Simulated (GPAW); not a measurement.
# Optical spectrum of SrCl2, level by level

How far do the settings move the optical read-outs of SrCl2?

Method: DFT, LDA, plane-wave PAW (GPAW data sets), scalar-relativistic, RPA, optical limit, in GPAW 26.7.0.

## 1. The structure

Symmetry: Fm-3m, No. 225, cubic system. Conventional cell: a = 6.977 Å, b = 6.977 Å, c = 6.977 Å, α = 90.00°, β = 90.00°, γ = 90.00°. Nearest to Sr lie 8 Cl at 3.02 Å. Cl has 4 Sr at 3.02 Å nearest. Farther neighbours and most contacts between anions are not listed.

Coordinates:

```cif
data_structure
_symmetry_space_group_name_H-M 'P 1'
_symmetry_Int_Tables_number 1
_cell_length_a 4.9333
_cell_length_b 4.9333
_cell_length_c 4.9333
_cell_angle_alpha 60.000
_cell_angle_beta 60.000
_cell_angle_gamma 60.000
_cell_volume 84.90
loop_
_atom_site_label
_atom_site_type_symbol
_atom_site_fract_x
_atom_site_fract_y
_atom_site_fract_z
_atom_site_occupancy
Sr1 Sr 0.00000 0.00000 0.00000 1
Cl2 Cl 0.75000 0.75000 0.75000 1
Cl3 Cl 0.25000 0.25000 0.25000 1
```

## 2. Bands for the response

At the fixed density, many empty bands are solved on the mesh of the response, since the spectrum sums over them.

This step: DFT, LDA, plane-wave PAW (GPAW data sets), scalar-relativistic, bands at fixed density (GPAW 26.7.0).

nscf.py reads:

```python
from ase.dft.bandgap import bandgap
from gpaw import GPAW, FermiDirac

calc = GPAW('gs.gpw').fixed_density(kpts={'size': (8, 8, 8), 'gamma': True}, nbands=59, convergence={'bands': 53},
                                    occupations=FermiDirac(0.001), txt='nscf.txt')
print('gap (eV)', bandgap(calc, output=None)[0])
print('direct gap (eV)', bandgap(calc, direct=True, output=None)[0])
print('top band over the Fermi level (eV)', min(calc.get_eigenvalues(kpt=k)[52] for k in range(len(calc.get_ibz_k_points()))) - calc.get_fermi_level())
calc.write('full.gpw', mode='all')
```

Command:

```
$ OMP_NUM_THREADS=1 python nscf.py
```

Numbers of over 12 decimals in the logs are rounded to 6 here.

Output:

```text
Diagonalizing LCAO Hamiltonian
Converting LCAO to pw mode
convergence criteria:
- Maximum integral of absolute [eigenst]ate change: 4e-08 eV^2 / valence electron
maximum number of iterations: 150

SCF iterations
|iter     |      energy | eigst |  dens |
|iter:   1||             | +3.76 |       |
|iter:   2||             | +2.48 |       |
|iter:   3||             | +1.43 |       |
[...]
|iter:  11||             | -6.43 |       |
|iter:  12||             | -7.06 |       |
|iter:  13||             | -7.61c|       |
SCF steps: 13
  __  _  _
 | _ |_)|_||  |
 |__||  | ||/\| - 26.7.0

Versions:
  Python: 3.12.14
  ASE:    3.29.0
  Numpy:  2.5.5
  Scipy:  1.18.1
  Libxc:  7.0.0

Input parameters:
  mode=PW(ecut=500.0),
  convergence={'bands': 53},
  gpts=array([27, 27, 27]),
  kpts=MonkhorstPack(size=(8, 8, 8), gamma=True),
  maxiter=150,
  nbands=59,
  occupations=Occupations(name='fermi-dirac', width=0.001, fixmagmom=False),
  parallel={},
  xc=XC(name='LDA')

--- standard output ---
gap (eV) 4.882766
direct gap (eV) 5.167210
top band over the Fermi level (eV) 28.562207
```

Elapsed: 72 s, on 1 thread of Intel Xeon Platinum 8488C (Sapphire Rapids), shared host; peak memory 0.23 GiB.

Read-outs, printed or worked out from the files:

```
gap on the k-mesh      : 4.883 eV
direct gap on the mesh : 5.167 eV
```

## 3. Dielectric function, RPA

Local fields let the induced charge screen the field inside the cell, which as a rule lowers ε, most along directions where the density is uneven.

This step: DFT, LDA, plane-wave PAW (GPAW data sets), scalar-relativistic, RPA, optical limit (GPAW 26.7.0).

df.py reads:

```python
from gpaw.response.df import DielectricFunction

df = DielectricFunction('full.gpw', frequencies={'type': 'nonlinear', 'domega0': 0.03, 'omega2': 8},
                        ecut=30,
                        eta=0.2,
                        nbands=53,
                        txt='df.txt')
for direction in ['x']:
    df.get_dielectric_function(xc='RPA', direction=direction, filename=f'df_{direction}.csv')
```

Command:

```
$ OMP_NUM_THREADS=1 python df.py
```

Output:

```text
Using integrator: PointIntegrator
NonLinearFrequencyDescriptor(from 0.000 to 65.392 eV, 498 points)
Nonperiodic BCs:  [False False False]
Using integrator: PointIntegrator
NonLinearFrequencyDescriptor(from 0.000 to 65.392 eV, 498 points)
Nonperiodic BCs:  [False False False]

Calculating chi0 body with:
    Ground state adapter containing:
    Number of spins: 1
    Number of kpoints: 512
    Number of irreducible kpoints: 29
    Number of completely occupied states: 12
    Number of partially occupied states: 12

    Linear response parametrization:
    q_c: [0.0, 0.0, 0.0]
[...]
Calculating chi0 optical extensions with:
    Ground state adapter containing:
    Number of spins: 1
    Number of kpoints: 512
    Number of irreducible kpoints: 29
    Number of completely occupied states: 12
    Number of partially occupied states: 12

    Linear response parametrization:
    Number of frequency points: 498
    Planewave cutoff: 30.0
    Number of bands: 53
    Number of planewaves: 27
    Broadening (eta): 0.2
Integrating chi0 head and wings.

Symmetries of q_c:
    Direct symmetries (Uq -> q): 48
    Indirect symmetries (TUq -> q): 0
In total 48 allowed symmetries.

29 groups of equivalent kpoints. 94.3359375% reduction.

Integral kind: spectral function wings
```

Run time: 13 s. Hardware: 1 thread; peak memory 0.24 GiB.

This step gave:

| Quantity | Value |
| --- | --- |
| electronic dielectric constant ε∞, mean over x, y and z (by symmetry where fewer were run) | 2.876 |
| main peak of Im epsilon, first axis | 7.368 eV |

Values under the direct gap are tails of Lorentzian lines. The Im ε, E ∥ x by photon energy; read off at these points:

| photon energy (eV) | Im ε, E ∥ x |
| --- | --- |
| 0.0 | 0 |
| 1.0 | 0.00949 |
| 2.0 | 0.0211 |
| 3.0 | 0.0387 |
| 4.0 | 0.0735 |
| 5.0 | 0.207 |
| 6.0 | 1.08 |
| 7.0 | 3.30 |
| 7.4 | 4.85 |
| 8.0 | 4.16 |
| 9.0 | 2.72 |
| 10.0 | 2.34 |
| 11.0 | 1.54 |
| 12.0 | 1.44 |
| 13.0 | 1.45 |
| 14.0 | 1.13 |
| 15.0 | 1.19 |
| 16.0 | 1.30 |
| 17.0 | 0.914 |
| 18.0 | 0.971 |
| 19.0 | 0.773 |

The Im ε, E ∥ x has its highest peak at 7.38 eV. 

## 4. Bootstrap kernel with scissors of 1 eV

A long-range kernel whose strength is iterated with ε.

This step: DFT, LDA, plane-wave PAW (GPAW data sets), scalar-relativistic, linear-response TDDFT with the bootstrap kernel, optical limit (GPAW 26.7.0).

df.py, as its differences from that of step 3:

```diff
@@ -6,4 +6,5 @@
                         nbands=53,
+                        eshift=1,
                         txt='df.txt')
 for direction in ['x']:
-    df.get_dielectric_function(xc='RPA', direction=direction, filename=f'df_{direction}.csv')
+    df.get_dielectric_function(xc='Bootstrap', direction=direction, filename=f'df_{direction}.csv')
```

Command:

```
$ OMP_NUM_THREADS=1 python df.py
```

Output:

```text
Using integrator: PointIntegrator
NonLinearFrequencyDescriptor(from 0.000 to 65.392 eV, 498 points)
Nonperiodic BCs:  [False False False]
Using integrator: PointIntegrator
NonLinearFrequencyDescriptor(from 0.000 to 65.392 eV, 498 points)
Nonperiodic BCs:  [False False False]

Calculating chi0 body with:
    Ground state adapter containing:
    Number of spins: 1
    Number of kpoints: 512
    Number of irreducible kpoints: 29
    Number of completely occupied states: 12
    Number of partially occupied states: 12

    Linear response parametrization:
    q_c: [0.0, 0.0, 0.0]
[...]
Calculating chi0 optical extensions with:
    Ground state adapter containing:
    Number of spins: 1
    Number of kpoints: 512
    Number of irreducible kpoints: 29
    Number of completely occupied states: 12
    Number of partially occupied states: 12

    Linear response parametrization:
    Number of frequency points: 498
    Planewave cutoff: 30.0
    Number of bands: 53
    Number of planewaves: 27
    Broadening (eta): 0.2
Integrating chi0 head and wings.

Symmetries of q_c:
    Direct symmetries (Uq -> q): 48
    Indirect symmetries (TUq -> q): 0
In total 48 allowed symmetries.

29 groups of equivalent kpoints. 94.3359375% reduction.

Integral kind: spectral function wings
```

Run time: 13 s. Hardware: 1 thread; peak memory 0.24 GiB.

Numbers from this step:

* electronic dielectric constant ε∞, mean over x, y and z (by symmetry where fewer were run): 3.320
* main peak of Im epsilon, first axis: 7.810 eV

The runs together. Table of Im ε by photon energy; read off at these points:

| photon energy (eV) | base run | bootstrap kernel with scissors of 1 eV |
| --- | --- | --- |
| 0.00 | 0 | 0 |
| 0.50 | 0.00463 | 0.00588 |
| 1.00 | 0.00949 | 0.0121 |
| 1.50 | 0.0149 | 0.0188 |
| 2.00 | 0.0211 | 0.0266 |
| 2.50 | 0.0288 | 0.0360 |
| 3.00 | 0.0387 | 0.0478 |
| 3.50 | 0.0525 | 0.0635 |
| 4.00 | 0.0735 | 0.0856 |
| 4.50 | 0.110 | 0.119 |
| 5.00 | 0.207 | 0.175 |
| 5.50 | 0.567 | 0.288 |
| 6.00 | 1.08 | 0.629 |
| 6.50 | 1.81 | 2.20 |
| 7.00 | 3.30 | 4.57 |
| 7.38 | 4.87 | 6.66 |
| 7.50 | 4.73 | 7.02 |
| 7.79 | 4.56 | 8.92 |
| 8.00 | 4.16 | 8.79 |
| 8.50 | 3.20 | 4.99 |
| 9.00 | 2.72 | 3.51 |
| 9.50 | 2.88 | 2.64 |
| 10.00 | 2.34 | 2.59 |
| 10.50 | 1.63 | 2.36 |
| 11.00 | 1.54 | 1.75 |
| 11.50 | 1.65 | 1.38 |
| 12.00 | 1.44 | 1.40 |
| 12.50 | 1.39 | 1.51 |
| 13.00 | 1.45 | 1.37 |
| 13.50 | 1.03 | 1.32 |
| 14.00 | 1.13 | 1.29 |
| 14.50 | 1.12 | 0.949 |
| 15.00 | 1.19 | 1.10 |
| 15.50 | 1.05 | 1.11 |
| 16.00 | 1.30 | 1.16 |
| 16.50 | 1.15 | 1.05 |
| 17.00 | 0.914 | 1.22 |
| 17.50 | 0.840 | 0.981 |
| 18.00 | 0.971 | 0.812 |
| 18.50 | 0.848 | 0.787 |
| 19.00 | 0.773 | 0.879 |
| 19.50 | 0.697 | 0.747 |

ε∞ goes from 2.88 to 3.32 and the main peak goes from 7.37 to 7.81 eV, at about the same cost with the bands' step included (this step alone took 13 s, against 13 s). Kernel and scissors change together here, so their effects are mixed.

## 5. ALDA kernel

The adiabatic LDA kernel adds short-range exchange and correlation to the response; in crystals it binds no excitons.

This step: DFT, LDA, plane-wave PAW (GPAW data sets), scalar-relativistic, linear-response TDDFT with the ALDA kernel, optical limit (GPAW 26.7.0).

df.py reads:

```python
from gpaw.response.df import DielectricFunction

df = DielectricFunction('full.gpw', frequencies={'type': 'nonlinear', 'domega0': 0.03, 'omega2': 8},
                        ecut=30,
                        eta=0.2,
                        nbands=53,
                        txt='df.txt')
for direction in ['x']:
    df.get_dielectric_function(xc='ALDA', direction=direction, filename=f'df_{direction}.csv')
```

Command:

```
$ OMP_NUM_THREADS=1 python df.py
```

Output:

```text
Using integrator: PointIntegrator
NonLinearFrequencyDescriptor(from 0.000 to 65.392 eV, 498 points)
Nonperiodic BCs:  [False False False]
Using integrator: PointIntegrator
NonLinearFrequencyDescriptor(from 0.000 to 65.392 eV, 498 points)
Nonperiodic BCs:  [False False False]

Calculating chi0 body with:
    Ground state adapter containing:
    Number of spins: 1
    Number of kpoints: 512
    Number of irreducible kpoints: 29
    Number of completely occupied states: 12
    Number of partially occupied states: 12

    Linear response parametrization:
    q_c: [0.0, 0.0, 0.0]
[...]
Calculating chi0 optical extensions with:
    Ground state adapter containing:
    Number of spins: 1
    Number of kpoints: 512
    Number of irreducible kpoints: 29
    Number of completely occupied states: 12
    Number of partially occupied states: 12

    Linear response parametrization:
    Number of frequency points: 498
    Planewave cutoff: 30.0
    Number of bands: 53
    Number of planewaves: 27
    Broadening (eta): 0.2
Integrating chi0 head and wings.

Symmetries of q_c:
    Direct symmetries (Uq -> q): 48
    Indirect symmetries (TUq -> q): 0
In total 48 allowed symmetries.

29 groups of equivalent kpoints. 94.3359375% reduction.

Integral kind: spectral function wings
```

The job ended after 14 s (1 thread; peak memory 0.47 GiB).

Read-outs, printed or worked out from the files:

| Item | Value |
| --- | --- |
| electronic dielectric constant ε∞, mean over x, y and z (by symmetry where fewer were run) | 3.020 |
| main peak of Im epsilon, first axis | 7.350 eV |

The runs together. The Im ε by photon energy; read off at these points:

| photon energy (eV) | base run | ALDA kernel |
| --- | --- | --- |
| 0.0 | 0 | 0 |
| 1.0 | 0.00949 | 0.0101 |
| 2.0 | 0.0211 | 0.0224 |
| 3.0 | 0.0387 | 0.0410 |
| 4.0 | 0.0735 | 0.0773 |
| 5.0 | 0.207 | 0.214 |
| 6.0 | 1.08 | 1.10 |
| 7.0 | 3.30 | 3.56 |
| 7.3 | 4.79 | 5.14 |
| 7.4 | 4.85 | 5.15 |
| 8.0 | 4.16 | 4.27 |
| 9.0 | 2.72 | 2.83 |
| 10.0 | 2.34 | 2.41 |
| 11.0 | 1.54 | 1.77 |
| 12.0 | 1.44 | 1.84 |
| 13.0 | 1.45 | 1.76 |
| 14.0 | 1.13 | 1.40 |
| 15.0 | 1.19 | 1.46 |
| 16.0 | 1.30 | 1.48 |
| 17.0 | 0.914 | 0.986 |
| 18.0 | 0.971 | 1.09 |
| 19.0 | 0.773 | 0.936 |

ε∞ goes from 2.88 to 3.02 and the main peak goes from 7.37 to 7.35 eV, at about the same cost with the bands' step included (this step alone took 14 s, against 13 s).

The Im ε (base run) has its highest peak at 7.38 eV. 

## 6. Long-range kernel, α = 0.2 with scissors of 0.5 eV

A model kernel that shifts strength to the edge, as excitons do.

This step: DFT, LDA, plane-wave PAW (GPAW data sets), scalar-relativistic, linear-response TDDFT with the long-range kernel, α = 0.2, optical limit (GPAW 26.7.0).

df.py, as its differences from that of step 5:

```diff
@@ -6,4 +6,5 @@
                         nbands=53,
+                        eshift=0.5,
                         txt='df.txt')
 for direction in ['x']:
-    df.get_dielectric_function(xc='ALDA', direction=direction, filename=f'df_{direction}.csv')
+    df.get_dielectric_function(xc='LR0.2', direction=direction, filename=f'df_{direction}.csv')
```

Command:

```
$ OMP_NUM_THREADS=1 python df.py
```

Output:

```text
Using integrator: PointIntegrator
NonLinearFrequencyDescriptor(from 0.000 to 65.392 eV, 498 points)
Nonperiodic BCs:  [False False False]
Using integrator: PointIntegrator
NonLinearFrequencyDescriptor(from 0.000 to 65.392 eV, 498 points)
Nonperiodic BCs:  [False False False]

Calculating chi0 body with:
    Ground state adapter containing:
    Number of spins: 1
    Number of kpoints: 512
    Number of irreducible kpoints: 29
    Number of completely occupied states: 12
    Number of partially occupied states: 12

    Linear response parametrization:
    q_c: [0.0, 0.0, 0.0]
[...]
Calculating chi0 optical extensions with:
    Ground state adapter containing:
    Number of spins: 1
    Number of kpoints: 512
    Number of irreducible kpoints: 29
    Number of completely occupied states: 12
    Number of partially occupied states: 12

    Linear response parametrization:
    Number of frequency points: 498
    Planewave cutoff: 30.0
    Number of bands: 53
    Number of planewaves: 27
    Broadening (eta): 0.2
Integrating chi0 head and wings.

Symmetries of q_c:
    Direct symmetries (Uq -> q): 48
    Indirect symmetries (TUq -> q): 0
In total 48 allowed symmetries.

29 groups of equivalent kpoints. 94.3359375% reduction.

Integral kind: spectral function wings
```

It took 14 s on 1 thread; peak memory 0.24 GiB.

Numbers from this step:

```
electronic dielectric constant ε∞, mean over x, y and z (by symmetry where fewer were run) : 2.845
main peak of Im epsilon, first axis                                                        : 7.834 eV
```

The runs together. The Im ε by photon energy; read off at these points:

| photon energy (eV) | base run | long-range kernel, α = 0.2 with scissors of 0.5 eV |
| --- | --- | --- |
| 0.00 | 0 | 0 |
| 0.50 | 0.00463 | 0.00410 |
| 1.00 | 0.00949 | 0.00838 |
| 1.50 | 0.0149 | 0.0131 |
| 2.00 | 0.0211 | 0.0184 |
| 2.50 | 0.0288 | 0.0248 |
| 3.00 | 0.0387 | 0.0327 |
| 3.50 | 0.0525 | 0.0433 |
| 4.00 | 0.0735 | 0.0581 |
| 4.50 | 0.110 | 0.0809 |
| 5.00 | 0.207 | 0.122 |
| 5.50 | 0.567 | 0.230 |
| 6.00 | 1.08 | 0.637 |
| 6.50 | 1.81 | 1.22 |
| 7.00 | 3.30 | 2.06 |
| 7.38 | 4.87 | 3.28 |
| 7.50 | 4.73 | 3.79 |
| 7.85 | 4.48 | 5.31 |
| 8.00 | 4.16 | 5.05 |
| 8.50 | 3.20 | 4.23 |
| 9.00 | 2.72 | 3.20 |
| 9.50 | 2.88 | 2.75 |
| 10.00 | 2.34 | 2.87 |
| 10.50 | 1.63 | 2.29 |
| 11.00 | 1.54 | 1.62 |
| 11.50 | 1.65 | 1.53 |
| 12.00 | 1.44 | 1.64 |
| 12.50 | 1.39 | 1.44 |
| 13.00 | 1.45 | 1.39 |
| 13.50 | 1.03 | 1.44 |
| 14.00 | 1.13 | 1.03 |
| 14.50 | 1.12 | 1.14 |
| 15.00 | 1.19 | 1.13 |
| 15.50 | 1.05 | 1.19 |
| 16.00 | 1.30 | 1.06 |
| 16.50 | 1.15 | 1.31 |
| 17.00 | 0.914 | 1.14 |
| 17.50 | 0.840 | 0.910 |
| 18.00 | 0.971 | 0.843 |
| 18.50 | 0.848 | 0.971 |
| 19.00 | 0.773 | 0.846 |
| 19.50 | 0.697 | 0.769 |

ε∞ goes from 2.88 to 2.84 and the main peak goes from 7.37 to 7.83 eV, at about the same cost with the bands' step included (this step alone took 14 s, against 13 s). Kernel and scissors change together here, so their effects are mixed.

## 7. Cost and result

Times include the step that made the bands; memory is that of the last step alone.

Times are for 1 thread of Intel Xeon Platinum 8488C (Sapphire Rapids), shared host. The series side by side:

| no. | run | electronic dielectric constant ε∞, mean over x, y and z (by symmetry where fewer were run) | main peak of Im epsilon, first axis (eV) | time | memory (GiB) |
| --- | --- | --- | --- | --- | --- |
| 1 | dielectric function, RPA | 2.876 | 7.368 | 85 s | 0.24 |
| 2 | bootstrap kernel with scissors of 1 eV | 3.320 | 7.810 | 84 s | 0.24 |
| 3 | ALDA kernel | 3.020 | 7.350 | 86 s | 0.47 |
| 4 | long-range kernel, α = 0.2 with scissors of 0.5 eV | 2.845 | 7.834 | 85 s | 0.24 |

## 8. What came out

```yaml
electronic_dielectric_constant_eps_infinity_mean_over_x_y_and_z_by_symmetry_where_fewer_were_run_rpa: 2.88
main_peak_of_im_epsilon_first_axis: 7.37 eV
```

What this shows: ε∞ moves most in “bootstrap kernel with scissors of 1 eV” (+15 %), “ALDA kernel” (+5 %) and “long-range kernel, α = 0.2 with scissors of 0.5 eV” (-1 %). On the mesh the gap is 4.88 eV and the least direct gap 5.17 eV, so on this mesh the band edges lie at different points. Across the runs of step 7 the electronic dielectric constant ε∞, mean over x, y and z (by symmetry where fewer were run) runs from 2.84 (long-range kernel, α = 0.2 with scissors of 0.5 eV) to 3.32 (bootstrap kernel with scissors of 1 eV). In the base spectrum excitons and phonon-assisted transitions are missing; LDA gaps are as a rule too small, which pulls the onset down and ε∞ up. Long-range and bootstrap kernels model the attraction of electron and hole only roughly. The sum runs over mesh points, so small or evenly spaced maxima can still be ripples of the mesh.

[Machine, clock and banner lines and Python warnings are left out of the logs.]

[Logs are printed without paths, hosts, clocks, repeated set-up lines and the standing remarks that a program may print on its own settings, such as how far it seeks lower states.]

[Hosts, paths, dates, database ids (printed as entryN), source tags and the programs' standing remarks are cut or masked in the printed files.]
